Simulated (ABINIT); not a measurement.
## BP: shift of the fundamental gap against temperature, fitted and tested on a withheld row

System: BP, 1 B and 1 P in the cell, space group F-43m. Cell as run: a = 3.209, b = 3.209, c = 3.209 Å, angles 60.0, 60.0, 60.0°, 2 atoms. From the study “BP: electron–phonon self-energy of the band edges in ABINIT”.

Method: DFT LDA, scalar-relativistic, plane waves, PseudoDojo norm-conserving pseudopotentials (ABINIT 10.8.3). Settings shared by all rows: cutoff 38 Ha, 24×24×24 k-mesh, fixed occupations, 4×4×4 q-mesh, fine mesh 24×24×24, 14 bands, sternheimer 1, zcut 0.01 eV, froehlich correction on.

Non-adiabatic Allen-Heine-Cardona theory, fixed cell.

Results; the value marked ? is withheld:

| temperature (K) | shift of the fundamental gap (meV) |
| --- | --- |
| 0 | ? |
| 100 | -106 |
| 200 | -112 |
| 300 | -123 |
| 400 | -140 |
| 500 | -159 |
| 600 | -179 |
| 700 | -203 |
| 800 | -225 |

Q: Fit the rows given and predict the shift of the fundamental gap at temperature = 0 K.

**Law.** In a one-oscillator model the gap shift follows the Bose–Einstein number n = 1/(exp(Θ/T) − 1). A scan over Θ on the fitted rows gives the least misfit at Θ = 760 K, and the rest is a straight line in n. In symbols, ΔE = c0 + c1 n, with shift of the fundamental gap in meV.

**Fit.** Least squares on 8 rows: the means are 0.262272 for n and -155.875 for the value; the sums about the means are Sxx = 0.378463 and Sxy = -70.9075. So c1 = Sxy/Sxx = -187.36 and c0 = -155.875 − c1 × 0.262272 = -106.74.

| temperature (K) | n | computed | fit | computed − fit |
| --- | --- | --- | --- | --- |
| 100 | 5.007e-4 | -106 | -106.8 | 0.8 |
| 200 | 0.022883 | -112 | -111.0 | -1.0 |
| 300 | 0.086241 | -123 | -122.9 | -0.1 |
| 400 | 0.17587 | -140 | -139.7 | -0.3 |
| 500 | 0.27994 | -159 | -159.2 | 0.2 |
| 600 | 0.39231 | -179 | -180.2 | 1.2 |
| 700 | 0.5098 | -203 | -202.3 | -0.7 |
| 800 | 0.63063 | -225 | -224.9 | -0.1 |

An adiabatic single oscillator would have c0 = c1/2 = -93.7 meV; the fit has c0 = -107 meV, close to that.

**Prediction.** At temperature = 0 K, n = 0, so the law predicts -106.7 meV. The computed value is -106 meV, within one unit of its last digit of the prediction. The row lies beyond the fitted rows, so this is an extrapolation. The miss is of the size of the rounding of the printed values.

Measured cost of this study's runs, whether or not they are used above (ABINIT, LDA, BP, 2 atoms, cutoff 38 Ha, q-mesh 4×4×4), all on 5 MPI ranks of Intel Xeon at 2.80GHz (Skylake/Cascade Lake), shared host:

| run | k-mesh | dense mesh | wall time |
| --- | --- | --- | --- |
| phonons and first-order potentials by linear response | 8×8×8 | – | 25 min |
| electron-phonon self-energy | 24×24×24 | 24×24×24 | 3.7 min |

Each time is that of one step. Some steps read the files of earlier runs, which need not all be listed here.

[Hosts, paths, dates, database ids (printed as entryN), source tags and the programs' standing remarks are cut or masked in the printed files.]
